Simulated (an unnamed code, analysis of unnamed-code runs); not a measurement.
# LaScO3 (Pnma), nudged elastic band: V_O hop (3.0 Å) (q = 0), part 2 of 3

Wanted: path and barrier of a jump of O in LaScO3 (Pnma) at charge 0. The case: V_O hop (3.0 Å), in a cell of 40 host atoms with 1 O taken out.

unnamed code; plane-wave PAW DFT, PBE; nudged elastic band between two relaxed defect structures.

So far: The starting structure; Relaxation of the start point, charge 0.

## 3. Relaxation of the end point, charge 0

Level of this step: plane-wave PAW DFT, PBE; relaxation of all atoms of a defect supercell (unnamed code).

The end point is relaxed in the same cell and settings, so that the two energies compare.

The input, q0.end/input.yaml:

```yaml
crystal:
  lattice:
    - [0.0, 8.14383348, 5.69789441]
    - [5.83496955, 0.0, 5.69789441]
    - [5.83496955, 8.14383348, 0.0]
  atoms:
    - { symbol: La, position: [0.15377151, 0.85806603, 0.09622849] }
    - { symbol: La, position: [0.65377151, 0.35806603, 0.59622849] }
[... 4 atom lines left out ...]
    - { symbol: La, position: [0.34622849, 0.64193397, 0.40377151] }
[... 2 atom lines left out ...]
    - { symbol: Sc, position: [0.75, 0.25, 0.25] }
    - { symbol: Sc, position: [0.25, 0.25, 0.75] }
    - { symbol: Sc, position: [0.75, 0.75, 0.25] }
[... 5 atom lines left out ...]
    - { symbol: O, position: [0.80693376, 0.09194801, 0.44306624] }
[... 1 atom line left out ...]
    - { symbol: O, position: [0.59194801, 0.80693376, 0.15805199] }
[... 3 atom lines left out ...]
    - { symbol: O, position: [0.69306624, 0.40805199, 0.05693376] }
[... 1 atom line left out ...]
    - { symbol: O, position: [0.67650896, 0.02702004, 0.26964742] }
    - { symbol: O, position: [0.02702004, 0.17650896, 0.02682359] }
    - { symbol: O, position: [0.52702004, 0.67650896, 0.52682359] }
[... 5 atom lines left out ...]
    - { symbol: O, position: [0.473288, 0.323091, 0.473187] }
[... 4 atom lines left out ...]
    - { symbol: O, position: [0.98035258, 0.72317641, 0.57349104] }
basis:
  ecutwfc: 420
  xc_grid: 2
hamiltonian:
  xc: pbe
kpoints:
  mp_grid: { grid: [1, 1, 1] }
scf:
  occupations: { method: fixed }
  max_iter: 80
output:
  forces: true
relax:
  f_tol: 0.02
  max_steps: 70
  random_displacement: { amplitude: 0.03, seed: 8801 }
```

Launch:

```
$ dft run input.yaml --threads 4 --pin off --max-ram 7536MiB --backend cpu --events-out ev --progress --plain --runs-dir out
```

Numbers of over 12 decimals in the logs are rounded to 6 here.

The program printed:

```text
[...]
Crystal: 39 atoms, lattice volume = 541.517 Å³
Basis set: ecut = 420 eV, 10651 PW (Γ), exchange–correlation on 144×120×144 points (8 copies of the dense FFT grid, shifted against one another)
Bands: 196, of which v1, the nominal top of the filled ones, is band 157 counted from 1 (156 counted from 0)
Symmetry: 1 space group operations
k-points: 1
[...]
SCF iter   1: F=—  HF=-80214.656113 eV  |F-HF|=—  |Δ(HF+E_count)|=         —  Δρ=4.73e-3  dr2=1.59e-1  ethr=1.77e-3  ⟨swp⟩=4.0  Hψ=680  notcnv=0  defer=36
[...]
SCF iter   7: F=-80214.624364 eV  HF=-80214.624364 eV  |F-HF|=5.95e-7  |Δ(HF+E_count)|=   3.56e-6  Δρ=2.08e-5  dr2=2.05e-6  ethr=3.18e-9  ⟨swp⟩=3.0  Hψ=628  notcnv=0
SCF 1 converged in 7 iterations: F = -80214.624364 eV  dr2 = 2.05e-6
[...]
- { symbol: Sc, position: [0.744187, 0.247487, 0.254105] }
    - { symbol: Sc, position: [0.248837, 0.248422, 0.751435] }
    - { symbol: Sc, position: [0.746619, 0.754777, 0.249686] }
    - { symbol: Sc, position: [0.000601, 0.501436, 0.497904] }
    - { symbol: Sc, position: [0.500122, -0.001830, -0.000200] }
    - { symbol: Sc, position: [0.000208, -0.001000, 0.499091] }
    - { symbol: Sc, position: [0.499282, 0.499674, 0.001186] }
    - { symbol: O, position: [0.306120, 0.591122, 0.943711] }
    - { symbol: O, position: [0.806632, 0.094714, 0.442261] }
    - { symbol: O, position: [0.091537, 0.304690, 0.658188] }
    - { symbol: O, position: [0.593158, 0.809437, 0.157049] }
    - { symbol: O, position: [0.408277, 0.187849, 0.841905] }
    - { symbol: O, position: [0.909842, 0.690259, 0.340421] }
    - { symbol: O, position: [0.193608, 0.909064, 0.555473] }
    - { symbol: O, position: [0.691895, 0.406488, 0.058479] }
[...]
- { symbol: O, position: [0.221812, 0.980748, 0.221255] }
    - { symbol: O, position: [0.723117, 0.480142, 0.723772] }
    - { symbol: O, position: [0.477306, 0.222080, 0.077032] }
    - { symbol: O, position: [0.976071, 0.724649, 0.575320] }
[key lines of the parts left out:]
SCF converged after 6 iterations
Free energy (F): -80214.902318 eV
Fermi energy:    12.434453 eV
```

Elapsed: 15 s, on 4 threads of Arm Neoverse V1, shared host; peak memory 0.76 GiB.

The steps of the relaxation:

```csv
step,energy less that of the first step (eV),largest force component (eV/Å)
1,0.0000,0.6248
2,-0.0067,1.2375
3,-0.2357,0.2077
4,-0.2654,0.1776
5,-0.2772,0.0269
6,-0.2780,0.0091
```

The atoms that moved most (Å, from the sites as typed, ahead of the random displacement, the mean shift of all atoms taken out):

```csv
atom,dx,dy,dz,length
O27,0.050,0.047,0.051,0.085
Sc10,0.010,-0.013,-0.046,0.049
La7,-0.018,0.041,0.012,0.046
O25,-0.019,-0.035,0.018,0.043
Sc12,0.027,-0.029,0.010,0.041
O30,0.028,-0.010,0.028,0.041
O21,-0.030,0.002,-0.027,0.040
La5,-0.031,0.023,-0.011,0.040
```

Neighbours of O34 at the end:

```csv
atom,distance (Å)
Sc10,2.095
Sc11,2.122
La7,2.385
La3,2.720
La2,2.929
O25,2.939
O19,2.952
O18,2.954
O26,2.979
```

Numbers from this step:

```
free energy                                                                                       : -80214.9023 eV
largest move from the ideal geometry of this structure, a common shift of the far atoms taken out : 0.08651 Å
```

The relaxation gained 0.278 eV and ended with a largest force component of 0.0091 eV/Å. The end lies within 1 meV of the start.

## 4. Nudged elastic band, charge 0

3 movable images are laid between the ends on a pair-potential path, which keeps atoms from colliding in the first guess. Each image feels the true force across the path and a spring force along it. The highest image is set to climb to the top of the path.

This step: plane-wave PAW DFT, PBE; nudged elastic band between two relaxed defect structures.

The input, q0.neb/input.yaml:

```yaml
crystal:
  lattice:
    - [0.0, 8.14383348, 5.69789441]
    - [5.83496955, 0.0, 5.69789441]
    - [5.83496955, 8.14383348, 0.0]
  atoms:
    - { symbol: La, position: [0.15537901, 0.85507269, 0.09625667] }
    - { symbol: La, position: [0.65296452, 0.36002892, 0.59604843] }
    - { symbol: La, position: [0.35691235, 0.15236328, 0.3894442] }
    - { symbol: La, position: [0.85900572, 0.65342015, 0.89136381] }
    - { symbol: La, position: [0.14259238, 0.34470617, 0.10971888] }
    - { symbol: La, position: [0.63875976, 0.8512202, 0.60599484] }
    - { symbol: La, position: [0.34133159, 0.64474062, 0.40590145] }
    - { symbol: La, position: [0.84457784, 0.14237329, 0.90410171] }
    - { symbol: Sc, position: [0.24844778, 0.74864938, 0.75099028] }
    - { symbol: Sc, position: [0.75493676, 0.24647563, 0.24854415] }
    - { symbol: Sc, position: [0.24750483, 0.2440231, 0.7540669] }
    - { symbol: Sc, position: [0.74949304, 0.74919016, 0.25045928] }
    - { symbol: Sc, position: [-0.00091303, 0.50020732, 0.50142218] }
    - { symbol: Sc, position: [0.49968824, -0.00070734, -0.00042953] }
    - { symbol: Sc, position: [-0.00176932, 6.658e-05, 0.5015749] }
    - { symbol: Sc, position: [0.50137841, 0.50061838, -0.00016259] }
    - { symbol: O, position: [0.30480537, 0.5914291, 0.94533773] }
    - { symbol: O, position: [0.80962591, 0.09310541, 0.43996305] }
    - { symbol: O, position: [0.09475024, 0.30668691, 0.65609688] }
    - { symbol: O, position: [0.5912638, 0.80607124, 0.15865098] }
    - { symbol: O, position: [0.4065231, 0.19179825, 0.84278269] }
    - { symbol: O, position: [0.90908403, 0.69348458, 0.34159081] }
    - { symbol: O, position: [0.18797439, 0.90810574, 0.56175231] }
    - { symbol: O, position: [0.69038967, 0.40972521, 0.05915445] }
    - { symbol: O, position: [0.18198821, 0.52970344, 0.75857212] }
    - { symbol: O, position: [0.67343587, 0.02863225, 0.27096728] }
    - { symbol: O, position: [0.02565199, 0.18038819, 0.02439429] }
    - { symbol: O, position: [0.52894602, 0.67732075, 0.52901477] }
    - { symbol: O, position: [0.27881886, 0.52015341, 0.27844326] }
    - { symbol: O, position: [0.77739667, 0.0188734, 0.77837832] }
    - { symbol: O, position: [0.0253792, 0.27595345, 0.42204347] }
    - { symbol: O, position: [0.51881318, 0.77862527, 0.9228583] }
    - { symbol: O, position: [0.3241527, 0.97276589, 0.72943393] }
    - { symbol: O, position: [0.82357651, 0.47163932, 0.2329168] }
    - { symbol: O, position: [0.9719074, 0.82475688, 0.97371903] }
    - { symbol: O, position: [0.22221355, 0.97718217, 0.22311898] }
    - { symbol: O, position: [0.72496317, 0.47567895, 0.72371727] }
    - { symbol: O, position: [0.48032421, 0.22301446, 0.07255135] }
    - { symbol: O, position: [0.98105779, 0.72169196, 0.57569419] }
basis:
  ecutwfc: 420
  xc_grid: 2
hamiltonian:
  xc: pbe
kpoints:
  mp_grid: { grid: [1, 1, 1] }
scf:
  occupations: { method: fixed }
  max_iter: 80
output:
  forces: true
neb:
  images: 3
  f_tol: 0.05
  climbing: true
  initial_path: idpp
  max_iterations: 45
  order_check: false
  final_atoms:
    - { symbol: La, position: [0.15381594, 0.85844346, 0.09644382] }
    - { symbol: La, position: [0.65267661, 0.35627431, 0.6016882] }
[... 4 atom lines left out ...]
    - { symbol: La, position: [0.35145656, 0.63816431, 0.40446496] }
[... 2 atom lines left out ...]
    - { symbol: Sc, position: [0.74448391, 0.24690787, 0.25480476] }
    - { symbol: Sc, position: [0.24913348, 0.24784258, 0.752135] }
    - { symbol: Sc, position: [0.74691563, 0.75419796, 0.25038601] }
[... 5 atom lines left out ...]
    - { symbol: O, position: [0.8069286, 0.09413491, 0.44296065] }
[... 1 atom line left out ...]
    - { symbol: O, position: [0.59345392, 0.80885735, 0.15774906] }
[... 3 atom lines left out ...]
    - { symbol: O, position: [0.69219113, 0.40590856, 0.05917944] }
[... 1 atom line left out ...]
    - { symbol: O, position: [0.68096693, 0.02515285, 0.26968322] }
    - { symbol: O, position: [0.03028771, 0.18157594, 0.03024503] }
    - { symbol: O, position: [0.52899813, 0.67301794, 0.52731501] }
[... 5 atom lines left out ...]
    - { symbol: O, position: [0.47328013, 0.32340463, 0.47427127] }
[... 4 atom lines left out ...]
    - { symbol: O, position: [0.97636712, 0.72406975, 0.57601999] }
```

The program printed:

```text
[...]
Warning: neb: disabling space-group detection — the band's intermediate images generally break the endpoint symmetry, so no spatial operation reduces the k-mesh or symmetrises the density, except that a semilocal band can use its path's symmetry ahead of [...]
[...]
parallel-image band execution: 3 concurrent image workers
NEB image 0
Crystal: 39 atoms, lattice volume = 541.517 Å³
Basis set: ecut = 420 eV, 10651 PW (Γ), exchange–correlation on 144×120×144 points (8 copies of the dense FFT grid, shifted against one another)
Bands: 196, of which v1, the nominal top of the filled ones, is band 157 counted from 1 (156 counted from 0)
Symmetry: 1 space group operations
k-points: 1
[...]
SCF iter   1: F=—  HF=-80214.976633 eV  |F-HF|=—  |Δ(HF+E_count)|=         —  Δρ=5.00e-3  dr2=2.93e-1  ethr=1.77e-3  ⟨swp⟩=4.0  Hψ=686  notcnv=0  defer=36
[...]
SCF iter   9: F=-80214.902361 eV  HF=-80214.902361 eV  |F-HF|=4.29e-9  |Δ(HF+E_count)|=   1.44e-7  Δρ=2.25e-6  dr2=3.06e-8  ethr=3.18e-11  ⟨swp⟩=6.0  Hψ=670  notcnv=0
SCF 1 converged in 9 iterations: F = -80214.902361 eV  dr2 = 3.06e-8
[...]
NSCF: frozen V_eff on 1 k-points
NEB image 4
SCF iter   1: F=—  HF=-80214.977441 eV  |F-HF|=—  |Δ(HF+E_count)|=         —  Δρ=5.00e-3  dr2=2.93e-1  ethr=1.77e-3  ⟨swp⟩=4.0  Hψ=682  notcnv=0  defer=36
[...]
SCF iter   9: F=-80214.902318 eV  HF=-80214.902318 eV  |F-HF|=3.45e-9  |Δ(HF+E_count)|=   1.44e-7  Δρ=2.21e-6  dr2=2.96e-8  ethr=3.18e-11  ⟨swp⟩=6.0  Hψ=673  notcnv=0
SCF 2 converged in 9 iterations: F = -80214.902318 eV  dr2 = 2.96e-8
[...]
NEB end point (image 0): max|allowed force component| = 8.194e-3 eV/Å (the criterion of neb.relax_end_points is 1.000e-2)
NEB end point (image 4): max|allowed force component| = 9.080e-3 eV/Å (the criterion of neb.relax_end_points is 1.000e-2)
NEB image 1
SCF iter   1: F=—  HF=-80213.852295 eV  |F-HF|=—  |Δ(HF+E_count)|=         —  Δρ=6.98e-3  dr2=1.02e0  ethr=1.77e-3  ⟨swp⟩=4.0  Hψ=566  notcnv=0  defer=36
[...]
SCF iter  10: F=-80213.578009 eV  HF=-80213.578009 eV  |F-HF|=5.87e-8  |Δ(HF+E_count)|=   6.89e-8  Δρ=4.38e-6  dr2=9.46e-8  ethr=3.18e-11  ⟨swp⟩=6.0  Hψ=674  notcnv=0
SCF 3 converged in 10 iterations: F = -80213.578009 eV  dr2 = 9.46e-8
NEB image 2
SCF iter   1: F=—  HF=-80212.578031 eV  |F-HF|=—  |Δ(HF+E_count)|=         —  Δρ=7.68e-3  dr2=1.05e0  ethr=1.77e-3  ⟨swp⟩=4.0  Hψ=567  notcnv=0  defer=36
[...]
SCF iter  10: F=-80212.312132 eV  HF=-80212.312132 eV  |F-HF|=5.95e-9  |Δ(HF+E_count)|=   1.60e-7  Δρ=4.02e-6  dr2=8.68e-8  ethr=3.18e-11  ⟨swp⟩=4.0  Hψ=793  notcnv=0
SCF 4 converged in 10 iterations: F = -80212.312132 eV  dr2 = 8.68e-8
NEB image 3
SCF iter   1: F=—  HF=-80213.767443 eV  |F-HF|=—  |Δ(HF+E_count)|=         —  Δρ=7.02e-3  dr2=1.07e0  ethr=1.77e-3  ⟨swp⟩=4.0  Hψ=567  notcnv=0  defer=35
[...]
SCF iter  11: F=-80213.477774 eV  HF=-80213.477774 eV  |F-HF|=1.60e-9  |Δ(HF+E_count)|=   1.45e-8  Δρ=7.92e-7  dr2=4.04e-9  ethr=3.18e-11  ⟨swp⟩=5.0  Hψ=541  notcnv=0
SCF 5 converged in 11 iterations: F = -80213.477774 eV  dr2 = 4.04e-9
NEB iter   1: max|band force component| = 2.925e0 eV/Å  barrier→ = 2.5902 eV  barrier← = 2.5902 eV  Δτ_max = 0.1994 Å  (49 SCF iters)
NEB image 1
[...]
iter 1 solved again at ethr=3.58e-4 eV; its pass at ethr=3.10e-3 eV (dr2=1.12e0 eV) is discarded
[...]
SCF iter  10: F=-80214.010972 eV  HF=-80214.010972 eV  |F-HF|=4.65e-8  |Δ(HF+E_count)|=   3.33e-8  Δρ=4.07e-6  dr2=8.32e-8  ethr=3.18e-11  ⟨swp⟩=5.0  Hψ=635  notcnv=0
SCF 6 converged in 10 iterations: F = -80214.010972 eV  dr2 = 8.32e-8
NEB image 2
[...]
SCF iter  10: F=-80212.820323 eV  HF=-80212.820323 eV  |F-HF|=9.15e-9  |Δ(HF+E_count)|=   1.67e-8  Δρ=2.60e-6  dr2=3.26e-8  ethr=3.18e-11  ⟨swp⟩=3.0  Hψ=821  notcnv=0
SCF 7 converged in 10 iterations: F = -80212.820323 eV  dr2 = 3.26e-8
NEB image 3
[...]
SCF iter  10: F=-80213.774323 eV  HF=-80213.774323 eV  |F-HF|=3.35e-10  |Δ(HF+E_count)|=   4.60e-9  Δρ=2.53e-6  dr2=3.51e-8  ethr=3.18e-11  ⟨swp⟩=5.0  Hψ=635  notcnv=0
SCF 8 converged in 10 iterations: F = -80213.774323 eV  dr2 = 3.51e-8
NEB iter   2: max|band force component| = 1.751e0 eV/Å  barrier→ = 2.0820 eV  barrier← = 2.0820 eV  Δτ_max = 0.1331 Å  (30 SCF iters)
NEB image 1
[...]
SCF iter   9: F=-80214.318355 eV  HF=-80214.318355 eV  |F-HF|=9.69e-9  |Δ(HF+E_count)|=   1.34e-8  Δρ=2.51e-6  dr2=3.09e-8  ethr=3.18e-11  ⟨swp⟩=4.0  Hψ=563  notcnv=0
SCF 9 converged in 9 iterations: F = -80214.318355 eV  dr2 = 3.09e-8
NEB image 2
[...]
SCF iter   9: F=-80213.249464 eV  HF=-80213.249464 eV  |F-HF|=2.98e-8  |Δ(HF+E_count)|=   2.66e-7  Δρ=2.89e-6  dr2=3.82e-8  ethr=3.18e-11  ⟨swp⟩=3.0  Hψ=792  notcnv=0
SCF 10 converged in 9 iterations: F = -80213.249464 eV  dr2 = 3.82e-8
NEB image 3
[...]
SCF iter   9: F=-80214.062215 eV  HF=-80214.062215 eV  |F-HF|=7.13e-9  |Δ(HF+E_count)|=   4.08e-8  Δρ=2.20e-6  dr2=2.52e-8  ethr=3.18e-11  ⟨swp⟩=5.0  Hψ=668  notcnv=0
SCF 11 converged in 9 iterations: F = -80214.062215 eV  dr2 = 2.52e-8
NEB iter   3: max|band force component| = 6.314e-1 eV/Å  barrier→ = 1.6529 eV  barrier← = 1.6529 eV  Δτ_max = 0.0428 Å  (27 SCF iters)
[...]
NEB iter   4: max|band force component| = 4.889e-1 eV/Å  barrier→ = 1.5483 eV  barrier← = 1.5482 eV  CI = image 2  Δτ_max = 0.1261 Å  (25 SCF iters)
[...]
NEB iter   5: max|band force component| = 2.306e-1 eV/Å  barrier→ = 1.5390 eV  barrier← = 1.5389 eV  CI = image 2  Δτ_max = 0.0258 Å  (25 SCF iters)
[...]
NEB iter   6: max|band force component| = 1.091e-1 eV/Å  barrier→ = 1.5228 eV  barrier← = 1.5227 eV  CI = image 2  Δτ_max = 0.0211 Å  (22 SCF iters)
[...]
NEB iter   7: max|band force component| = 6.015e-2 eV/Å  barrier→ = 1.5155 eV  barrier← = 1.5154 eV  CI = image 2  Δτ_max = 0.0119 Å  (22 SCF iters)
[...]
NEB iter   8: max|band force component| = 4.724e-2 eV/Å  barrier→ = 1.5129 eV  barrier← = 1.5128 eV  CI = image 2  Δτ_max = 0.0100 Å  (21 SCF iters)
NEB image 2
[...]
SCF iter   7: F=-80213.390544 eV  HF=-80213.390544 eV  |F-HF|=3.89e-9  |Δ(HF+E_count)|=   2.03e-8  Δρ=2.02e-6  dr2=2.55e-8  ethr=3.18e-11  ⟨swp⟩=5.0  Hψ=635  notcnv=0
SCF 27 converged in 7 iterations: F = -80213.390544 eV  dr2 = 2.55e-8
NEB image 1
[...]
NEB image 3
[...]
NEB image 2
[...]
the band table was solved once a step of the walk had ended and its energy, with any forces and stress, was formed, with the checks that follow a solve (998 applications of the Hamiltonian). They found nothing against the state; [...]
NEB iter   9: max|band force component| = 4.134e-2 eV/Å  barrier→ = 1.5118 eV  barrier← = 1.5118 eV  CI = image 2  Δτ_max = 0.0000 Å  (7 SCF iters)
SCF converged after 7 iterations
Free energy (F): -80213.390544 eV
[...]
Internal energy: -80213.390544 eV  (E = F + TS)
E sigma→0 (E₀):  -80213.390544 eV
Fermi energy:    12.715564 eV
[...]
--- Forces (eV/Å), atoms counted from 1 ---
  atom   1  La     0.02311911     0.01337644     0.01035780
  atom   2  La     0.01061097    -0.00027148     0.01366408
  [... 4 atoms left out ...]
  atom   7  La     0.01365546     0.01983594     0.01716522
  [... 2 atoms left out ...]
  atom  10  Sc    -0.02880586     0.01477905    -0.00481877
  [... 1 atom left out ...]
  atom  12  Sc    -0.00011681     0.00651473    -0.00731954
  [... 5 atoms left out ...]
  atom  18  O      0.00931948    -0.00942255    -0.00365892
  [... 1 atom left out ...]
  atom  20  O      0.00209352     0.00095687    -0.00060443
  [... 3 atoms left out ...]
  atom  24  O      0.00206001     0.00051356     0.00168864
  [... 1 atom left out ...]
  atom  26  O      0.03157183    -0.00090460     0.01052192
  [... 1 atom left out ...]
  atom  28  O     -0.01727222    -0.00028434    -0.00290177
  [... 5 atoms left out ...]
  atom  34  O      0.02992103    -0.00978519     0.00554111
  [... 5 atoms left out ...]
  max |Σ_I F_I| component: 6.87e-6 eV/Å
--- Band table (eV) ---
[...]
this run last wrote the band of iteration 9 to <dir>; this run last wrote the band within `neb.f_tol` of iteration 8 to <dir>
--- NEB band (5 images, 9 band iterations, 228 SCF iterations) ---
  forward barrier  = 1.511817 eV
  backward barrier = 1.511774 eV
  climbing image's point = of an order that was not read
  energies are F+E_penalty+E_count in eV, relative to image 0
  image     s (Å)  Δ vs image 0  max|band force component| (eV/Å)
      0    0.0000      0.000000                                 —
      1    0.9337      0.544131                          2.987e-2
  *   2    1.8672      1.511817                          3.492e-2
      3    2.6710      0.641728                          4.134e-2
      4    3.4723      0.000043                                 —
  climbing-image geometry (image 2):
  cell:  # Å, volume = 541.5167 Å³
    - [0.0, 8.14383348, 5.69789441]
    - [5.83496955, 0.0, 5.69789441]
    - [5.83496955, 8.14383348, 0.0]
  atoms:
    - { symbol: La, position: [0.154769, 0.849235, 0.097879] }
    - { symbol: La, position: [0.643765, 0.361726, 0.609130] }
    - { symbol: La, position: [0.355543, 0.141266, 0.389644] }
    - { symbol: La, position: [0.865997, 0.654332, 0.881188] }
    - { symbol: La, position: [0.153866, 0.336911, 0.103635] }
    - { symbol: La, position: [0.642800, 0.845342, 0.607174] }
    - { symbol: La, position: [0.344831, 0.642700, 0.401578] }
    - { symbol: La, position: [0.846392, 0.138300, 0.904696] }
    - { symbol: Sc, position: [0.251223, 0.746475, 0.750884] }
    - { symbol: Sc, position: [0.746154, 0.253476, 0.252526] }
    - { symbol: Sc, position: [0.239005, 0.238193, 0.763209] }
    - { symbol: Sc, position: [0.743147, 0.752996, 0.251762] }
    - { symbol: Sc, position: [0.002227, 0.496193, 0.496632] }
    - { symbol: Sc, position: [0.502310, -0.006085, -0.002201] }
    - { symbol: Sc, position: [-0.005302, 0.001202, 0.499196] }
    - { symbol: Sc, position: [0.505616, 0.496572, -0.000427] }
    - { symbol: O, position: [0.310234, 0.585893, 0.942697] }
    - { symbol: O, position: [0.805410, 0.099080, 0.441274] }
    - { symbol: O, position: [0.099902, 0.303542, 0.652509] }
    - { symbol: O, position: [0.596011, 0.810365, 0.153788] }
    - { symbol: O, position: [0.409122, 0.186335, 0.841469] }
    - { symbol: O, position: [0.914904, 0.681606, 0.336750] }
    - { symbol: O, position: [0.185952, 0.903710, 0.563338] }
    - { symbol: O, position: [0.703117, 0.405079, 0.046061] }
    - { symbol: O, position: [0.191547, 0.526531, 0.752115] }
    - { symbol: O, position: [0.676625, 0.024390, 0.266571] }
    - { symbol: O, position: [0.032144, 0.183559, 0.027573] }
    - { symbol: O, position: [0.532790, 0.698469, 0.539572] }
    - { symbol: O, position: [0.282236, 0.516564, 0.277568] }
    - { symbol: O, position: [0.778572, 0.018282, 0.778193] }
    - { symbol: O, position: [0.028215, 0.273230, 0.419466] }
    - { symbol: O, position: [0.516719, 0.775640, 0.926745] }
    - { symbol: O, position: [0.320792, 0.977081, 0.731121] }
    - { symbol: O, position: [0.600572, 0.447661, 0.384637] }
    - { symbol: O, position: [0.974810, 0.818831, 0.978220] }
    - { symbol: O, position: [0.223699, 0.973386, 0.224600] }
    - { symbol: O, position: [0.728597, 0.477950, 0.723294] }
    - { symbol: O, position: [0.478287, 0.221902, 0.072353] }
    - { symbol: O, position: [0.971411, 0.725072, 0.575094] }
```

Wall time 1.7 min (4 threads); peak memory 1.8 GiB.

Images along the path:

```csv
image,path (Å),energy (eV),"O34: x, y, z (Å)"
0,0.000,0.0000,"4.111, 8.604, 7.380"
1,0.934,0.5441,"4.584, 8.257, 6.795"
2,1.867,1.5118,"4.856, 8.023, 5.973"
3,2.671,0.6417,"4.858, 7.935, 5.199"
4,3.472,0.0000,"4.654, 7.717, 4.539"
```

Numbers from this step:

```yaml
free_energy: -80213.3905 eV
barrier_forward: 1.512 eV
barrier_backward: 1.512 eV
end_less_start: 4.28e-5 eV
hop_length: 3.025 Å
```

Track of the atom that was set to move:

```csv
image,x (Å),y (Å),z (Å),nearest neighbour,distance (Å)
0,4.111,8.604,7.38,Sc,2.117
1,4.584,8.257,6.795,Sc,2.025
2,4.856,8.023,5.973,Sc,1.927
3,4.858,7.935,5.199,Sc,1.995
4,4.654,7.717,4.539,Sc,2.095
```

The band met its tolerance of 0.05 eV/Å after 9 iterations, with image 2 on top (the start counts as 0). O34, which moves farthest between the ends, has 2 Sc at 2.12 Å and 1 La at 2.42 Å nearest at the start and 1 Sc at 1.93 Å at the top.

(Continued in part 3 of 3.)

[Logs are printed without paths, hosts, clocks, repeated set-up lines and the standing remarks that a program may print on its own settings, such as how far it seeks lower states.]

[Hosts, paths, dates, database ids (printed as entryN), source tags and the programs' standing remarks are cut or masked in the printed files.]
